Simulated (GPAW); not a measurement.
## Cost against accuracy in the optics of KF (Carobbiite)

Settings are changed, step by step, from a base run on KF (Carobbiite).

Method: DFT, PBE, plane-wave PAW (GPAW data sets), scalar-relativistic, RPA, optical limit, in GPAW 26.7.0.

**1. Starting point**

The structure is cubic, space group Fm-3m (No. 225). Conventional cell: a = 5.344 Å, b = 5.344 Å, c = 5.344 Å, α = 90.00°, β = 90.00°, γ = 90.00°. K has 6 F at 2.67 Å nearest. F has 6 K at 2.67 Å nearest. Farther neighbours and most contacts between anions are not listed.

Coordinates:

```cif
data_structure
_symmetry_space_group_name_H-M 'Fm-3m'
_symmetry_Int_Tables_number 225
_cell_length_a 5.3437
_cell_length_b 5.3437
_cell_length_c 5.3437
_cell_angle_alpha 90.000
_cell_angle_beta 90.000
_cell_angle_gamma 90.000
_cell_volume 152.59
loop_
_atom_site_label
_atom_site_type_symbol
_atom_site_symmetry_multiplicity
_atom_site_Wyckoff_symbol
_atom_site_fract_x
_atom_site_fract_y
_atom_site_fract_z
_atom_site_occupancy
K1 K 4 a 0.00000 0.00000 0.00000 1
F1 F 4 b 0.50000 0.00000 0.00000 1
```

**2. Ground state**

The self-consistent density comes first; it also tells whether there is a gap, which decides the occupations and the need for a Drude term.

This step: DFT, PBE, plane-wave PAW (GPAW data sets), scalar-relativistic, ground state (GPAW 26.7.0).

The input, gs.py:

```python
from ase import Atoms
from ase.dft.bandgap import bandgap
from gpaw import GPAW, PW, FermiDirac

atoms = Atoms(['K', 'F'],
              cell=[[0.000000000000, 2.671850000000, 2.671850000000],
                    [2.671850000000, 0.000000000000, 2.671850000000],
                    [2.671850000000, 2.671850000000, 0.000000000000]],
              scaled_positions=[[0.000000000000, 0.000000000000, 0.000000000000],
                                [0.500000000000, 0.500000000000, 0.500000000000]],
              pbc=[True, True, True])
atoms.calc = GPAW(mode=PW(500), xc='PBE', kpts={'size': (7, 7, 7), 'gamma': True},
                  occupations=FermiDirac(0.05), maxiter=150, txt='gs.txt')
print('energy (eV)', atoms.get_potential_energy())
print('Fermi level (eV)', atoms.calc.get_fermi_level())
print('valence electrons', atoms.calc.get_number_of_electrons())
print('gap (eV)', bandgap(atoms.calc, output=None)[0])
print('direct gap (eV)', bandgap(atoms.calc, direct=True, output=None)[0])
atoms.calc.write('gs.gpw')
```

The run is started by

```sh
OMP_NUM_THREADS=1 python gs.py
```

Numbers of over 12 decimals in the logs are rounded to 6 here.

The log of the run:

```text
__  _  _
 | _ |_)|_||  |
 |__||  | ||/\| - 26.7.0

Versions:
  Python: 3.12.14
  ASE:    3.29.0
  Numpy:  2.5.5
  Scipy:  1.18.1
  Libxc:  7.0.0

Input parameters:
  mode=PW(ecut=500.0),
  kpts=MonkhorstPack(size=(7, 7, 7), gamma=True),
  maxiter=150,
  occupations=Occupations(name='fermi-dirac', width=0.05, fixmagmom=False),
  xc=XC(name='PBE')

Diagonalizing LCAO Hamiltonian
Converting LCAO to pw mode

[...]
|          1 |       -19.028 |     2.000 |
|          2 |        -9.732 |     2.000 |
[...]
|          7 |        -0.349 |     2.000 |
|          8 |         5.827 |     0.000 |

Gap: 6.176 eV
Transition (v -> c):
  (s=0, k=0, n=7, [0.00, 0.00, 0.00]) -> (s=0, k=0, n=8, [0.00, 0.00, 0.00])
No difference between direct/indirect transitions

--- standard output ---
energy (eV) -8.312970
Fermi level (eV) 1.445678
valence electrons 16.0
gap (eV) 6.175882
direct gap (eV) 6.175882
[key lines of the parts left out:]
Converged in 9 steps
Free energy:      -8.312970
dipole moment: (-19.464369, -19.464369, -19.464369)  # |e|*Ang
```

Wall time 3.5 s (1 thread of Arm Neoverse V2, shared host); peak memory 0.13 GiB.

This step gave:

* energy: -8.313 eV
* Fermi energy: 1.446 eV
* gap on the k-mesh: 6.176 eV
* direct gap on the mesh: 6.176 eV
* electrons: 16

There is a gap, 6.18 eV on this mesh (points off the mesh can give less), so no carriers' term is needed.

**3. Bands for the response**

The response needs many more empty bands than the density does.

This step: DFT, PBE, plane-wave PAW (GPAW data sets), scalar-relativistic, bands at fixed density (GPAW 26.7.0).

The input, nscf.py:

```python
from ase.dft.bandgap import bandgap
from gpaw import GPAW, FermiDirac

calc = GPAW('gs.gpw').fixed_density(kpts={'size': (11, 11, 11), 'gamma': True}, nbands=44, convergence={'bands': 38},
                                    occupations=FermiDirac(0.001), txt='nscf.txt')
print('gap (eV)', bandgap(calc, output=None)[0])
print('direct gap (eV)', bandgap(calc, direct=True, output=None)[0])
print('top band over the Fermi level (eV)', min(calc.get_eigenvalues(kpt=k)[37] for k in range(len(calc.get_ibz_k_points()))) - calc.get_fermi_level())
calc.write('full.gpw', mode='all')
```

The run is started by

```sh
OMP_NUM_THREADS=1 python nscf.py
```

The log of the run:

```text
Diagonalizing LCAO Hamiltonian
Converting LCAO to pw mode
convergence criteria:
- Maximum integral of absolute [eigenst]ate change: 4e-08 eV^2 / valence electron
maximum number of iterations: 150

SCF iterations
|iter     |      energy | eigst |  dens |
|iter:   1||             | +3.77 |       |
|iter:   2||             | +2.41 |       |
|iter:   3||             | +1.32 |       |
[...]
|iter:  14||             | -6.39 |       |
|iter:  15||             | -7.13 |       |
|iter:  16||             | -7.76c|       |
SCF steps: 16
  __  _  _
 | _ |_)|_||  |
 |__||  | ||/\| - 26.7.0

Versions:
  Python: 3.12.14
  ASE:    3.29.0
  Numpy:  2.5.5
  Scipy:  1.18.1
  Libxc:  7.0.0

Input parameters:
  mode=PW(ecut=500.0),
  convergence={'bands': 38},
  gpts=array([20, 20, 20]),
  kpts=MonkhorstPack(size=(11, 11, 11), gamma=True),
  maxiter=150,
  nbands=44,
  occupations=Occupations(name='fermi-dirac', width=0.001, fixmagmom=False),
  parallel={},
  xc=XC(name='PBE')

--- standard output ---
gap (eV) 6.175882
direct gap (eV) 6.175882
top band over the Fermi level (eV) 43.735208
```

Run time: 43 s. Hardware: 1 thread; peak memory 0.18 GiB.

**4. Dielectric function, RPA**

Transitions between filled and empty bands, summed over the zone, give the optical response, so mesh, band count and broadening shape it.

The induced potential is part of this response.

This step: DFT, PBE, plane-wave PAW (GPAW data sets), scalar-relativistic, RPA, optical limit (GPAW 26.7.0).

The input, df.py:

```python
from gpaw.response.df import DielectricFunction

df = DielectricFunction('full.gpw', frequencies={'type': 'nonlinear', 'domega0': 0.03, 'omega2': 8},
                        ecut=50,
                        eta=0.15,
                        nbands=38,
                        txt='df.txt')
for direction in ['x']:
    df.get_dielectric_function(xc='RPA', direction=direction, filename=f'df_{direction}.csv')
```

The run is started by

```sh
OMP_NUM_THREADS=1 python df.py
```

The log of the run:

```text
Using integrator: PointIntegrator
NonLinearFrequencyDescriptor(from 0.000 to 78.754 eV, 518 points)
Nonperiodic BCs:  [False False False]
Using integrator: PointIntegrator
NonLinearFrequencyDescriptor(from 0.000 to 78.754 eV, 518 points)
Nonperiodic BCs:  [False False False]

Calculating chi0 body with:
    Ground state adapter containing:
    Number of spins: 1
    Number of kpoints: 1331
    Number of irreducible kpoints: 56
    Number of completely occupied states: 8
    Number of partially occupied states: 8

    Linear response parametrization:
    q_c: [0.0, 0.0, 0.0]
[...]
Calculating chi0 optical extensions with:
    Ground state adapter containing:
    Number of spins: 1
    Number of kpoints: 1331
    Number of irreducible kpoints: 56
    Number of completely occupied states: 8
    Number of partially occupied states: 8

    Linear response parametrization:
    Number of frequency points: 518
    Planewave cutoff: 50.0
    Number of bands: 38
    Number of planewaves: 27
    Broadening (eta): 0.15
Integrating chi0 head and wings.

Symmetries of q_c:
    Direct symmetries (Uq -> q): 48
    Indirect symmetries (TUq -> q): 0
In total 48 allowed symmetries.

56 groups of equivalent kpoints. 95.792637% reduction.

Integral kind: spectral function wings
```

Run time: 5.8 s. Hardware: 1 thread; peak memory 0.21 GiB.

Read-outs, printed or worked out from the files:

- electronic dielectric constant ε∞, mean over x, y and z (by symmetry where fewer were run): 1.911
- main peak of Im epsilon, first axis: 10.45 eV

The Im ε, E ∥ x has structure finer than the step of the table below, so its rows give means over 0.5 eV, whole bins alone (the curve runs from 0 to 14.0 eV). Peaks (eV: height): 10.45: 1.59, 11.79: 1.26, 13.43: 1.11.

Values under the direct gap are tails of Lorentzian lines. The Im ε, E ∥ x by photon energy; means over each step:

```csv
photon energy (eV),"Im ε, E ∥ x"
0.5,8.4e-4
1.0,0.00171
1.5,0.00264
2.0,0.00367
2.5,0.00485
3.0,0.00625
3.5,0.00800
4.0,0.0103
4.5,0.0136
5.0,0.0189
5.5,0.0296
6.0,0.0748
6.5,0.252
7.0,0.409
7.5,0.466
8.0,0.551
8.5,0.775
9.0,0.970
9.5,1.16
10.0,1.38
10.5,1.38
11.0,0.738
11.5,1.05
12.0,1.07
12.5,0.808
13.0,0.888
13.5,0.992
```

**5. Scissors of 0.4 eV**

The gap is opened by hand; the transitions move up and the static response falls.

df.py, as its differences from that of step 4:

```diff
@@ -6,2 +6,3 @@
                         nbands=38,
+                        eshift=0.4,
                         txt='df.txt')
```

The run is started by

```sh
OMP_NUM_THREADS=1 python df.py
```

The log of the run:

```text
Using integrator: PointIntegrator
NonLinearFrequencyDescriptor(from 0.000 to 78.754 eV, 518 points)
Nonperiodic BCs:  [False False False]
Using integrator: PointIntegrator
NonLinearFrequencyDescriptor(from 0.000 to 78.754 eV, 518 points)
Nonperiodic BCs:  [False False False]

Calculating chi0 body with:
    Ground state adapter containing:
    Number of spins: 1
    Number of kpoints: 1331
    Number of irreducible kpoints: 56
    Number of completely occupied states: 8
    Number of partially occupied states: 8

    Linear response parametrization:
    q_c: [0.0, 0.0, 0.0]
[...]
Calculating chi0 optical extensions with:
    Ground state adapter containing:
    Number of spins: 1
    Number of kpoints: 1331
    Number of irreducible kpoints: 56
    Number of completely occupied states: 8
    Number of partially occupied states: 8

    Linear response parametrization:
    Number of frequency points: 518
    Planewave cutoff: 50.0
    Number of bands: 38
    Number of planewaves: 27
    Broadening (eta): 0.15
Integrating chi0 head and wings.

Symmetries of q_c:
    Direct symmetries (Uq -> q): 48
    Indirect symmetries (TUq -> q): 0
In total 48 allowed symmetries.

56 groups of equivalent kpoints. 95.792637% reduction.

Integral kind: spectral function wings
```

Run time: 5.7 s. Hardware: 1 thread; peak memory 0.21 GiB.

This step gave:

- electronic dielectric constant ε∞, mean over x, y and z (by symmetry where fewer were run): 1.887
- main peak of Im epsilon, first axis: 10.85 eV

The Im ε has structure finer than the step of the table below, so its rows give means over 0.5 eV, whole bins alone (the curve runs from 0 to 14.0 eV). Peaks (eV: height): base run 10.45: 1.59, 11.79: 1.26, 13.43: 1.11; scissors of 0.4 eV 10.88: 1.58, 12.18: 1.26, 13.86: 1.11.

The runs together. Table of Im ε by photon energy; means over each step:

```csv
photon energy (eV),base run,scissors of 0.4 eV
0.5,8.4e-4,7.5e-4
1.0,0.00171,0.00152
1.5,0.00264,0.00234
2.0,0.00367,0.00323
2.5,0.00485,0.00424
3.0,0.00625,0.00542
3.5,0.00800,0.00686
4.0,0.0103,0.00867
4.5,0.0136,0.0111
5.0,0.0189,0.0147
5.5,0.0296,0.0206
6.0,0.0748,0.0337
6.5,0.252,0.101
7.0,0.409,0.282
7.5,0.466,0.423
8.0,0.551,0.497
8.5,0.775,0.572
9.0,0.970,0.818
9.5,1.16,1.01
10.0,1.38,1.20
10.5,1.38,1.42
11.0,0.738,1.27
11.5,1.05,0.726
12.0,1.07,1.13
12.5,0.808,0.979
13.0,0.888,0.827
13.5,0.992,0.916
```

ε∞ goes from 1.91 to 1.89 and the main peak goes from 10.4 to 10.8 eV, at about the same cost with the bands' step included (this step alone took 5.7 s, against 5.8 s).

**6. Scissors of 0.8 eV**

A scissors shift moves all empty bands up rigidly, as a cheap stand-in for the quasiparticle correction.

df.py, as its differences from that of step 5:

```diff
@@ -6,3 +6,3 @@
                         nbands=38,
-                        eshift=0.4,
+                        eshift=0.8,
                         txt='df.txt')
```

The run is started by

```sh
OMP_NUM_THREADS=1 python df.py
```

The log of the run:

```text
Using integrator: PointIntegrator
NonLinearFrequencyDescriptor(from 0.000 to 78.754 eV, 518 points)
Nonperiodic BCs:  [False False False]
Using integrator: PointIntegrator
NonLinearFrequencyDescriptor(from 0.000 to 78.754 eV, 518 points)
Nonperiodic BCs:  [False False False]

Calculating chi0 body with:
    Ground state adapter containing:
    Number of spins: 1
    Number of kpoints: 1331
    Number of irreducible kpoints: 56
    Number of completely occupied states: 8
    Number of partially occupied states: 8

    Linear response parametrization:
    q_c: [0.0, 0.0, 0.0]
[...]
Calculating chi0 optical extensions with:
    Ground state adapter containing:
    Number of spins: 1
    Number of kpoints: 1331
    Number of irreducible kpoints: 56
    Number of completely occupied states: 8
    Number of partially occupied states: 8

    Linear response parametrization:
    Number of frequency points: 518
    Planewave cutoff: 50.0
    Number of bands: 38
    Number of planewaves: 27
    Broadening (eta): 0.15
Integrating chi0 head and wings.

Symmetries of q_c:
    Direct symmetries (Uq -> q): 48
    Indirect symmetries (TUq -> q): 0
In total 48 allowed symmetries.

56 groups of equivalent kpoints. 95.792637% reduction.

Integral kind: spectral function wings
```

Run time: 5.7 s. Hardware: 1 thread; peak memory 0.21 GiB.

Numbers from this step:

| Item | Value |
| --- | --- |
| electronic dielectric constant ε∞, mean over x, y and z (by symmetry where fewer were run) | 1.865 |
| main peak of Im epsilon, first axis | 11.25 eV |

The Im ε has structure finer than the step of the table below, so its rows give means over 0.5 eV, whole bins alone (the curve runs from 0 to 14.0 eV). Peaks (eV: height): base run 10.45: 1.59, 11.79: 1.26, 13.43: 1.11; scissors of 0.8 eV 11.25: 1.59, 12.59: 1.26.

The runs together. Table of Im ε by photon energy; means over each step:

```csv
photon energy (eV),base run,scissors of 0.8 eV
0.5,8.4e-4,6.7e-4
1.0,0.00171,0.00136
1.5,0.00264,0.00208
2.0,0.00367,0.00287
2.5,0.00485,0.00375
3.0,0.00625,0.00476
3.5,0.00800,0.00595
4.0,0.0103,0.00742
4.5,0.0136,0.00932
5.0,0.0189,0.0119
5.5,0.0296,0.0158
6.0,0.0748,0.0225
6.5,0.252,0.0391
7.0,0.409,0.140
7.5,0.466,0.313
8.0,0.551,0.424
8.5,0.775,0.536
9.0,0.970,0.607
9.5,1.16,0.854
10.0,1.38,1.05
10.5,1.38,1.24
11.0,0.738,1.46
11.5,1.05,1.11
12.0,1.07,0.766
12.5,0.808,1.18
13.0,0.888,0.896
13.5,0.992,0.851
```

ε∞ goes from 1.91 to 1.86 and the main peak goes from 10.4 to 11.2 eV, at about the same cost with the bands' step included (this step alone took 5.7 s, against 5.8 s).

**7. Scissors of 1.2 eV**

df.py, as its differences from that of step 6:

```diff
@@ -6,3 +6,3 @@
                         nbands=38,
-                        eshift=0.8,
+                        eshift=1.2,
                         txt='df.txt')
```

The run is started by

```sh
OMP_NUM_THREADS=1 python df.py
```

The log of the run:

```text
Using integrator: PointIntegrator
NonLinearFrequencyDescriptor(from 0.000 to 78.754 eV, 518 points)
Nonperiodic BCs:  [False False False]
Using integrator: PointIntegrator
NonLinearFrequencyDescriptor(from 0.000 to 78.754 eV, 518 points)
Nonperiodic BCs:  [False False False]

Calculating chi0 body with:
    Ground state adapter containing:
    Number of spins: 1
    Number of kpoints: 1331
    Number of irreducible kpoints: 56
    Number of completely occupied states: 8
    Number of partially occupied states: 8

    Linear response parametrization:
    q_c: [0.0, 0.0, 0.0]
[...]
Calculating chi0 optical extensions with:
    Ground state adapter containing:
    Number of spins: 1
    Number of kpoints: 1331
    Number of irreducible kpoints: 56
    Number of completely occupied states: 8
    Number of partially occupied states: 8

    Linear response parametrization:
    Number of frequency points: 518
    Planewave cutoff: 50.0
    Number of bands: 38
    Number of planewaves: 27
    Broadening (eta): 0.15
Integrating chi0 head and wings.

Symmetries of q_c:
    Direct symmetries (Uq -> q): 48
    Indirect symmetries (TUq -> q): 0
In total 48 allowed symmetries.

56 groups of equivalent kpoints. 95.792637% reduction.

Integral kind: spectral function wings
```

The job ended after 5.8 s (1 thread; peak memory 0.21 GiB).

This step gave:

```
electronic dielectric constant ε∞, mean over x, y and z (by symmetry where fewer were run) : 1.844
main peak of Im epsilon, first axis                                                        : 11.65 eV
```

The Im ε has structure finer than the step of the table below, so its rows give means over 0.25 eV, whole bins alone (the curve runs from 0 to 14.0 eV). Peaks (eV: height): base run 10.448: 1.59, 11.787: 1.26, 13.425: 1.11; scissors of 1.2 eV 11.633: 1.59, 13.000: 1.26.

The runs together. The Im ε by photon energy; means over each step:

```csv
photon energy (eV),base run,scissors of 1.2 eV
0.25,4.2e-4,3.0e-4
0.50,8.4e-4,6.0e-4
0.75,0.00127,9.1e-4
1.00,0.00171,0.00122
1.25,0.00216,0.00154
1.50,0.00264,0.00187
1.75,0.00313,0.00221
2.00,0.00366,0.00256
2.25,0.00423,0.00294
2.50,0.00484,0.00333
2.75,0.00551,0.00375
3.00,0.00624,0.00420
3.25,0.00706,0.00469
3.50,0.00799,0.00522
3.75,0.00905,0.00580
4.00,0.0103,0.00644
4.25,0.0118,0.00715
4.50,0.0136,0.00796
4.75,0.0158,0.00887
5.00,0.0187,0.00993
5.25,0.0228,0.0112
5.50,0.0290,0.0127
5.75,0.0402,0.0145
6.00,0.0683,0.0169
6.25,0.150,0.0200
6.50,0.276,0.0244
6.75,0.304,0.0311
7.00,0.443,0.0443
7.25,0.405,0.0796
7.50,0.474,0.180
7.75,0.541,0.278
8.00,0.552,0.332
8.25,0.605,0.448
8.50,0.814,0.401
8.75,0.838,0.499
9.00,0.996,0.555
9.25,1.04,0.536
9.50,1.19,0.657
9.75,1.23,0.821
10.00,1.42,0.872
10.25,1.44,1.00
10.50,1.48,1.07
10.75,0.990,1.20
11.00,0.691,1.27
11.25,0.769,1.44
11.50,1.07,1.47
11.75,1.23,1.41
12.00,1.08,0.904
12.25,0.828,0.678
12.50,0.799,0.830
12.75,0.865,1.11
13.00,0.879,1.23
13.25,0.971,1.03
13.50,1.04,0.810
13.75,0.793,0.810
```

ε∞ goes from 1.91 to 1.84 and the main peak goes from 10.4 to 11.6 eV, at about the same cost with the bands' step included (this step alone took 5.8 s, against 5.8 s).

(Part 1 of 2 ends here.)

[Machine, clock and banner lines and Python warnings are left out of the logs.]

[Logs are printed without paths, hosts, clocks, repeated set-up lines and the standing remarks that a program may print on its own settings, such as how far it seeks lower states.]

[Hosts, paths, dates, database ids (printed as entryN), source tags and the programs' standing remarks are cut or masked in the printed files.]
